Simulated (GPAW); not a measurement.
**How KF (Carobbiite) absorbs and reflects light**

Aim: the dielectric function of KF (Carobbiite), and the optical constants that follow from it.

Calculated with GPAW 26.7.0; DFT, PBE, plane-wave PAW (GPAW data sets), scalar-relativistic, RPA, optical limit.

### Step 1. The structure

Symmetry: Fm-3m, No. 225, cubic system. Conventional cell: a = 5.344 Å, b = 5.344 Å, c = 5.344 Å, α = 90.00°, β = 90.00°, γ = 90.00°. Nearest to K lie 6 F at 2.67 Å. F has 6 K at 2.67 Å nearest. Farther neighbours and most contacts between anions are not listed.

### Step 2. Ground state

The self-consistent density comes first; it also tells whether there is a gap, which decides the occupations and the need for a Drude term.

This step: DFT, PBE, plane-wave PAW (GPAW data sets), scalar-relativistic, ground state (GPAW 26.7.0).

gs.py

```python
from ase import Atoms
from ase.dft.bandgap import bandgap
from gpaw import GPAW, PW, FermiDirac

atoms = Atoms(['K', 'F'],
              cell=[[0.000000000000, 2.671850000000, 2.671850000000],
                    [2.671850000000, 0.000000000000, 2.671850000000],
                    [2.671850000000, 2.671850000000, 0.000000000000]],
              scaled_positions=[[0.000000000000, 0.000000000000, 0.000000000000],
                                [0.500000000000, 0.500000000000, 0.500000000000]],
              pbc=[True, True, True])
atoms.calc = GPAW(mode=PW(500), xc='PBE', kpts={'size': (7, 7, 7), 'gamma': True},
                  occupations=FermiDirac(0.05), maxiter=150, txt='gs.txt')
print('energy (eV)', atoms.get_potential_energy())
print('Fermi level (eV)', atoms.calc.get_fermi_level())
print('valence electrons', atoms.calc.get_number_of_electrons())
print('gap (eV)', bandgap(atoms.calc, output=None)[0])
print('direct gap (eV)', bandgap(atoms.calc, direct=True, output=None)[0])
atoms.calc.write('gs.gpw')
```

Started as:

```console
$ OMP_NUM_THREADS=1 python gs.py
```

Numbers of over 12 decimals in the logs are rounded to 6 here.

What it wrote:

```text
__  _  _
 | _ |_)|_||  |
 |__||  | ||/\| - 26.7.0

Versions:
  Python: 3.12.14
  ASE:    3.29.0
  Numpy:  2.5.5
  Scipy:  1.18.1
  Libxc:  7.0.0

Input parameters:
  mode=PW(ecut=500.0),
  kpts=MonkhorstPack(size=(7, 7, 7), gamma=True),
  maxiter=150,
  occupations=Occupations(name='fermi-dirac', width=0.05, fixmagmom=False),
  xc=XC(name='PBE')

Diagonalizing LCAO Hamiltonian
Converting LCAO to pw mode

               F

       K

Atoms  # Å, Bohr magnetons
|   | symbol |        x |        y |        z |    initial magnetic moments |
| 0 |      K | 0.000000 | 0.000000 | 0.000000 | ( 0.0000,  0.0000,  0.0000) |
| 1 |      F | 2.671850 | 2.671850 | 2.671850 | ( 0.0000,  0.0000,  0.0000) |

Unit cell  # Å
| periodic |        x |        y |        z |  lengths |    angles |
|      yes | 0.000000 | 2.671850 | 2.671850 | 3.778567 | 60.000000 |
|      yes | 2.671850 | 0.000000 | 2.671850 | 3.778567 | 60.000000 |
|      yes | 2.671850 | 2.671850 | 0.000000 | 3.778567 | 60.000000 |

Number of symmetries: 48
Symmetry operations  # r_c * U_cc + t_c -> r_c
|    | kind |            matrix            |
|  0 |  σ   |  1, 0, 0,  1, 0,-1,  1,-1, 0 |
|  1 |  C2  |  1, 0, 0,  1,-1, 0,  1, 0,-1 |
|  2 |  E   |  1, 0, 0,  0, 1, 0,  0, 0, 1 |
|  3 |  σ   |  1, 0, 0,  0, 0, 1,  0, 1, 0 |
|  4 |  C4  |  1, 0,-1,  1, 0, 0,  1,-1, 0 |
|  5 |  S6  |  1, 0,-1,  1,-1, 0,  1, 0, 0 |
|  6 |  σ   |  1, 0,-1,  0, 1,-1,  0, 0,-1 |
|  7 |  C3  |  1, 0,-1,  0, 0,-1,  0, 1,-1 |
|  8 |  S6  |  1,-1, 0,  1, 0, 0,  1, 0,-1 |
|  9 |  C4  |  1,-1, 0,  1, 0,-1,  1, 0, 0 |
| 10 |  C3  |  1,-1, 0,  0,-1, 1,  0,-1, 0 |
| 11 |  σ   |  1,-1, 0,  0,-1, 0,  0,-1, 1 |
| 12 |  σ   |  0, 1, 0,  1, 0, 0,  0, 0, 1 |
| 13 |  C4  |  0, 1, 0,  0, 1,-1, -1, 1, 0 |
| 14 |  C3  |  0, 1, 0,  0, 0, 1,  1, 0, 0 |
| 15 |  S6  |  0, 1, 0, -1, 1, 0,  0, 1,-1 |
| 16 |  C2  |  0, 1,-1,  1, 0,-1,  0, 0,-1 |
| 17 |  σ   |  0, 1,-1,  0, 1, 0, -1, 1, 0 |
| 18 |  S4  |  0, 1,-1,  0, 0,-1,  1, 0,-1 |
| 19 |  C4  |  0, 1,-1, -1, 1, 0,  0, 1, 0 |
| 20 |  C3  |  0, 0, 1,  1, 0, 0,  0, 1, 0 |
| 21 |  σ   |  0, 0, 1,  0, 1, 0,  1, 0, 0 |
| 22 |  S6  |  0, 0, 1,  0,-1, 1, -1, 0, 1 |
| 23 |  C4  |  0, 0, 1, -1, 0, 1,  0,-1, 1 |
| 24 |  S4  |  0, 0,-1,  1, 0,-1,  0, 1,-1 |
| 25 |  C3  |  0, 0,-1,  0, 1,-1,  1, 0,-1 |
| 26 |  C2  |  0, 0,-1,  0,-1, 0, -1, 0, 0 |
| 27 |  S6  |  0, 0,-1, -1, 0, 0,  0,-1, 0 |
| 28 |  S4  |  0,-1, 1,  1,-1, 0,  0,-1, 0 |
| 29 |  C4  |  0,-1, 1,  0, 0, 1, -1, 0, 1 |
| 30 |  C2  |  0,-1, 1,  0,-1, 0,  1,-1, 0 |
| 31 |  σ   |  0,-1, 1, -1, 0, 1,  0, 0, 1 |
| 32 |  C3  |  0,-1, 0,  1,-1, 0,  0,-1, 1 |
| 33 |  S6  |  0,-1, 0,  0, 0,-1, -1, 0, 0 |
| 34 |  S4  |  0,-1, 0,  0,-1, 1,  1,-1, 0 |
| 35 |  C2  |  0,-1, 0, -1, 0, 0,  0, 0,-1 |
| 36 |  C2  | -1, 1, 0,  0, 1, 0,  0, 1,-1 |
| 37 |  S6  | -1, 1, 0,  0, 1,-1,  0, 1, 0 |
| 38 |  S4  | -1, 1, 0, -1, 0, 1, -1, 0, 0 |
| 39 |  C3  | -1, 1, 0, -1, 0, 0, -1, 0, 1 |
| 40 |  S6  | -1, 0, 1,  0, 0, 1,  0,-1, 1 |
| 41 |  C2  | -1, 0, 1,  0,-1, 1,  0, 0, 1 |
| 42 |  C3  | -1, 0, 1, -1, 1, 0, -1, 0, 0 |
| 43 |  S4  | -1, 0, 1, -1, 0, 0, -1, 1, 0 |
| 44 |  C2  | -1, 0, 0,  0, 0,-1,  0,-1, 0 |
| 45 |  i   | -1, 0, 0,  0,-1, 0,  0, 0,-1 |
| 46 |  σ   | -1, 0, 0, -1, 1, 0, -1, 0, 1 |
| 47 |  C2  | -1, 0, 0, -1, 0, 1, -1, 1, 0 |

BZ-sampling:
  Number of BZ points: 343
  Number of IBZ points: 20

  Monkhorst-Pack size: [7, 7, 7]
  Monkhorst-Pack shift: [0, 0, 0]

K-points  # in reciprocal-cell coordinates
|     |                                coordinates |     weight |
|   0 | (  0.00000000,   0.00000000,   0.00000000) | 0.00291545 |
|   1 | (  0.14285714,   0.14285714,   0.00000000) | 0.01749271 |
|   2 | (  0.14285714,   0.14285714,   0.14285714) | 0.02332362 |
|   3 | (  0.28571429,   0.14285714,   0.14285714) | 0.03498542 |
|   4 | (  0.28571429,   0.28571429,   0.00000000) | 0.01749271 |
|   5 | (  0.28571429,   0.28571429,   0.14285714) | 0.06997085 |
|   6 | (  0.28571429,   0.28571429,   0.28571429) | 0.02332362 |
|   7 | (  0.42857143,  -0.28571429,  -0.28571429) | 0.03498542 |
|   8 | (  0.42857143,   0.28571429,  -0.42857143) | 0.13994169 |
|   9 | (  0.42857143,   0.28571429,  -0.28571429) | 0.06997085 |
| ... |                                            |            |
|  19 | (  0.42857143,   0.42857143,   0.42857143) | 0.02332362 |

Plane wave coefficients: 984
Cutoff: 500.0 eV

Spin-components: 1 (collinear spins)
Bands:           9
Projectors:      10
Spin-degeneracy: 2
Datatype:        complex128

Parallelization:
  kpt:    1
  domain: 1
  band:   1

Density:
  Valence electrons: 16.0
  Components: 1
  Grid points: [20 20 20]
  Charge: 0.0  # |e|

Potential:
  Grid points: [20 20 20]

species:
  K:
    name:    Potassium
    id:
    Z:       19.0
    valence: 9
    core:    10
    charge:  0.0  # [|e|]
    compensation charges:
      type: gauss
      rc: 0.35  # [Å]
      lmax: 2
    cutoffs:
      filter: 1.91  # [Å]
      core: 1.27  # [Å]
    projectors
    | kind |    occ | energy [eV] | rcut [Å] |
    |   3s |  2.000 |     -35.338 |    1.122 |
    |   4s |  1.000 |      -2.319 |    1.122 |
    |   3p |  6.000 |     -18.813 |    1.106 |
    |    p |        |       8.398 |    1.106 |
    |    d |        |       0.000 |    0.937 |

    Using partial waves for K as LCAO basis

  F:
    name:    Fluorine
    id:
    Z:       9.0
    valence: 7
    core:    2
    charge:  0.0  # [|e|]
    compensation charges:
      type: gauss
      rc: 0.20  # [Å]
      lmax: 2
    cutoffs:
      filter: 1.14  # [Å]
      core: 0.74  # [Å]
    projectors
    | kind |    occ | energy [eV] | rcut [Å] |
    |   2s |  2.000 |     -29.898 |    0.635 |
    |   2p |  5.000 |     -11.110 |    0.635 |
    |    s |        |      -2.687 |    0.635 |
    |    p |        |      16.102 |    0.635 |
    |    d |        |       0.000 |    0.635 |

    Using partial waves for F as LCAO basis

Reference energy: -19096.334004  # eV

eigensolver:
  PPCG
  Converge bands: occupied
  niter=2

density mixing:
  MSR1-Mixer
  Pratt-step length: 0.05
  Maximum mixing coefficient: 0.75
  Old densities: 10
  SVD Regularization: 0.005
  Good broyden scale: 1.0
  Trust region scale: 1.0
  Backstep threshold: 4.0
  History deletion threshold: 6.0
  Fourier metric: weight=20.0, sigma=0.015

occupation numbers:
  Fermi-Dirac:
    width: 0.0500  # eV

poisson solver:
  ecut: 4000.0  # eV

xc functional:
  name: PBE with 2 nearest neighbor stencil

convergence criteria:
- Maximum [total energy] change in last 3 cyles: 0.0005 eV / valence electron
- Maximum integral of absolute [dens]ity change: 0.0001 electrons / valence electron
- Maximum integral of absolute [eigenst]ate change: 4e-08 eV^2 / valence electron
maximum number of iterations: 150

SCF iterations
|iter     |      energy | eigst |  dens |
|iter:   1||   -9.003471 | -0.20 |       |
|iter:   2||   -8.827611 | -1.80 | -1.17 |
|iter:   3||   -8.305999 | -0.49 | -1.21 |
|iter:   4||   -8.306303 | -2.12 | -1.53 |
|iter:   5||   -8.312085c| -2.78 | -1.81 |
|iter:   6||   -8.312912c| -4.13 | -2.44 |
|iter:   7||   -8.312961c| -5.03 | -3.16 |
|iter:   8||   -8.312970c| -6.43 | -3.65 |
|iter:   9||   -8.312970c| -7.77c| -4.81c|

Converged in 9 steps
SCF loop duration: 2.424 s (0.269 s/step)
Energy contributions relative to reference atoms: (reference = -19096.334004)

Energy contributions:
  Kinetic:           6.105688
  Coulomb:          -4.639334
  Zero:             -0.427997
  External:          0.000000
  Xc:               -9.351327
  Entropy:          -0.000000
  Spinorbit:         0.000000
  ----------------------------
  Free energy:      -8.312970
  Extrapolated:     -8.312970

dipole moment: (-19.464369, -19.464369, -19.464369)  # |e|*Ang

Fermi level: 1.446
Eigenvalues  # (at kpt = [0.000, 0.000, 0.000])
| band index |      eig [eV] | occ [0-2] |
|          0 |       -26.448 |     2.000 |
|          1 |       -19.028 |     2.000 |
|          2 |        -9.732 |     2.000 |
|          3 |        -9.732 |     2.000 |
|          4 |        -9.732 |     2.000 |
|          5 |        -0.350 |     2.000 |
|          6 |        -0.349 |     2.000 |
|          7 |        -0.349 |     2.000 |
|          8 |         5.827 |     0.000 |

Gap: 6.176 eV
Transition (v -> c):
  (s=0, k=0, n=7, [0.00, 0.00, 0.00]) -> (s=0, k=0, n=8, [0.00, 0.00, 0.00])
No difference between direct/indirect transitions

--- standard output ---
energy (eV) -8.312970
Fermi level (eV) 1.445678
valence electrons 16.0
gap (eV) 6.175882
direct gap (eV) 6.175882
```

It took 3.7 s on 1 thread of Arm Neoverse V2, shared host; peak memory 0.13 GiB.

Numbers from this step:

| Property | Result |
| --- | --- |
| energy | -8.313 eV |
| Fermi energy | 1.446 eV |
| gap on the k-mesh | 6.176 eV |
| direct gap on the mesh | 6.176 eV |
| electrons | 16 |

There is a gap, 6.18 eV on this mesh (points off the mesh can give less), so no carriers' term is needed.

### Step 3. Bands for the response

At the fixed density, many empty bands are solved on the mesh of the response, since the spectrum sums over them.

This step: DFT, PBE, plane-wave PAW (GPAW data sets), scalar-relativistic, bands at fixed density (GPAW 26.7.0).

nscf.py

```python
from ase.dft.bandgap import bandgap
from gpaw import GPAW, FermiDirac

calc = GPAW('gs.gpw').fixed_density(kpts={'size': (11, 11, 11), 'gamma': True}, nbands=35, convergence={'bands': 29},
                                    occupations=FermiDirac(0.001), txt='nscf.txt')
print('gap (eV)', bandgap(calc, output=None)[0])
print('direct gap (eV)', bandgap(calc, direct=True, output=None)[0])
print('top band over the Fermi level (eV)', min(calc.get_eigenvalues(kpt=k)[28] for k in range(len(calc.get_ibz_k_points()))) - calc.get_fermi_level())
calc.write('full.gpw', mode='all')
```

Started as:

```console
$ OMP_NUM_THREADS=1 python nscf.py
```

What it wrote:

```text
Diagonalizing LCAO Hamiltonian
Converting LCAO to pw mode
convergence criteria:
- Maximum integral of absolute [eigenst]ate change: 4e-08 eV^2 / valence electron
maximum number of iterations: 150

SCF iterations
|iter     |      energy | eigst |  dens |
|iter:   1||             | +3.45 |       |
|iter:   2||             | +1.95 |       |
|iter:   3||             | -0.09 |       |
|iter:   4||             | -1.49 |       |
|iter:   5||             | -3.16 |       |
|iter:   6||             | -4.36 |       |
|iter:   7||             | -5.62 |       |
|iter:   8||             | -6.61 |       |
|iter:   9||             | -7.43c|       |
SCF steps: 9
  __  _  _
 | _ |_)|_||  |
 |__||  | ||/\| - 26.7.0

Versions:
  Python: 3.12.14
  ASE:    3.29.0
  Numpy:  2.5.5
  Scipy:  1.18.1
  Libxc:  7.0.0

Input parameters:
  mode=PW(ecut=500.0),
  convergence={'bands': 29},
  gpts=array([20, 20, 20]),
  kpts=MonkhorstPack(size=(11, 11, 11), gamma=True),
  maxiter=150,
  nbands=35,
  occupations=Occupations(name='fermi-dirac', width=0.001, fixmagmom=False),
  parallel={},
  xc=XC(name='PBE')

--- standard output ---
gap (eV) 6.175882
direct gap (eV) 6.175882
top band over the Fermi level (eV) 31.869359
```

Run time: 24 s. Hardware: 1 thread; peak memory 0.17 GiB.

### Step 4. Dielectric function, RPA

Transitions between filled and empty bands, summed over the zone, give the optical response, so mesh, band count and broadening shape it.

The induced potential is part of this response.

This step: DFT, PBE, plane-wave PAW (GPAW data sets), scalar-relativistic, RPA, optical limit (GPAW 26.7.0).

df.py

```python
from gpaw.response.df import DielectricFunction

df = DielectricFunction('full.gpw', frequencies={'type': 'nonlinear', 'domega0': 0.03, 'omega2': 8},
                        ecut=60,
                        eta=0.1,
                        nbands=29,
                        txt='df.txt')
for direction in ['x']:
    df.get_dielectric_function(xc='RPA', direction=direction, filename=f'df_{direction}.csv')
```

Started as:

```console
$ OMP_NUM_THREADS=1 python df.py
```

What it wrote:

```text
Using integrator: PointIntegrator
NonLinearFrequencyDescriptor(from 0.000 to 64.819 eV, 497 points)
Nonperiodic BCs:  [False False False]
Using integrator: PointIntegrator
NonLinearFrequencyDescriptor(from 0.000 to 64.819 eV, 497 points)
Nonperiodic BCs:  [False False False]

Calculating chi0 body with:
    Ground state adapter containing:
    Number of spins: 1
    Number of kpoints: 1331
    Number of irreducible kpoints: 56
    Number of completely occupied states: 8
    Number of partially occupied states: 8

    Linear response parametrization:
    q_c: [0.0, 0.0, 0.0]
    Number of frequency points: 497
    Planewave cutoff: 60.0
    Number of bands: 29
    Number of planewaves: 51
    Broadening (eta): 0.1

Integrating chi0 body.

Symmetries of q_c:
    Direct symmetries (Uq -> q): 48
    Indirect symmetries (TUq -> q): 0
In total 48 allowed symmetries.

56 groups of equivalent kpoints. 95.792637% reduction.

Integral kind: spectral function

Calculating chi0 optical extensions with:
    Ground state adapter containing:
    Number of spins: 1
    Number of kpoints: 1331
    Number of irreducible kpoints: 56
    Number of completely occupied states: 8
    Number of partially occupied states: 8

    Linear response parametrization:
    Number of frequency points: 497
    Planewave cutoff: 60.0
    Number of bands: 29
    Number of planewaves: 51
    Broadening (eta): 0.1
Integrating chi0 head and wings.

Symmetries of q_c:
    Direct symmetries (Uq -> q): 48
    Indirect symmetries (TUq -> q): 0
In total 48 allowed symmetries.

56 groups of equivalent kpoints. 95.792637% reduction.

Integral kind: spectral function wings
```

It took 5.5 s on 1 thread; peak memory 0.26 GiB.

Read-outs, printed or worked out from the files:

```
electronic dielectric constant ε∞, mean over x, y and z (by symmetry where fewer were run) : 1.889
main peak of Im epsilon, first axis                                                        : 10.47 eV
```

The Im ε, E ∥ x has structure finer than the step of the table below, so its rows give means over 1 eV, whole bins alone (the curve runs from 0 to 21.9 eV). Peaks (eV: height): 7.9: 0.666, 10.4: 1.75, 11.8: 1.34, 13.4: 1.22, 15.1: 0.821, 15.8: 0.858, 18.9: 1.30.

Values under the direct gap are tails of Lorentzian lines. Table of Im ε, E ∥ x by photon energy; means over each step:

| photon energy (eV) | Im ε, E ∥ x |
| --- | --- |
| 1 | 0.00112 |
| 2 | 0.00240 |
| 3 | 0.00409 |
| 4 | 0.00677 |
| 5 | 0.0126 |
| 6 | 0.0884 |
| 7 | 0.352 |
| 8 | 0.564 |
| 9 | 0.957 |
| 10 | 1.39 |
| 11 | 0.870 |
| 12 | 1.05 |
| 13 | 0.933 |
| 14 | 0.653 |
| 15 | 0.532 |
| 16 | 0.681 |
| 17 | 0.448 |
| 18 | 0.636 |
| 19 | 1.09 |
| 20 | 0.655 |
| 21 | 0.411 |

Re ε, E ∥ x against photon energy:

| photon energy (eV) | Re ε, E ∥ x |
| --- | --- |
| 0 | 1.89 |
| 1 | 1.89 |
| 2 | 1.91 |
| 3 | 1.94 |
| 4 | 2.00 |
| 5 | 2.09 |
| 6 | 2.29 |
| 7 | 2.38 |
| 8 | 2.23 |
| 9 | 2.33 |
| 10 | 2.01 |
| 11 | 1.37 |
| 12 | 1.20 |
| 13 | 1.33 |
| 14 | 1.05 |
| 15 | 1.49 |
| 16 | 1.22 |
| 17 | 1.44 |
| 18 | 1.72 |
| 19 | 1.17 |
| 20 | 0.864 |
| 21 | 1.43 |

[end of part 1 of 2]

[Machine, clock and banner lines and Python warnings are left out of the logs.]

[Logs are printed without paths, hosts, clocks, repeated set-up lines and the standing remarks that a program may print on its own settings, such as how far it seeks lower states.]

[Hosts, paths, dates, database ids (printed as entryN), source tags and the programs' standing remarks are cut or masked in the printed files.]
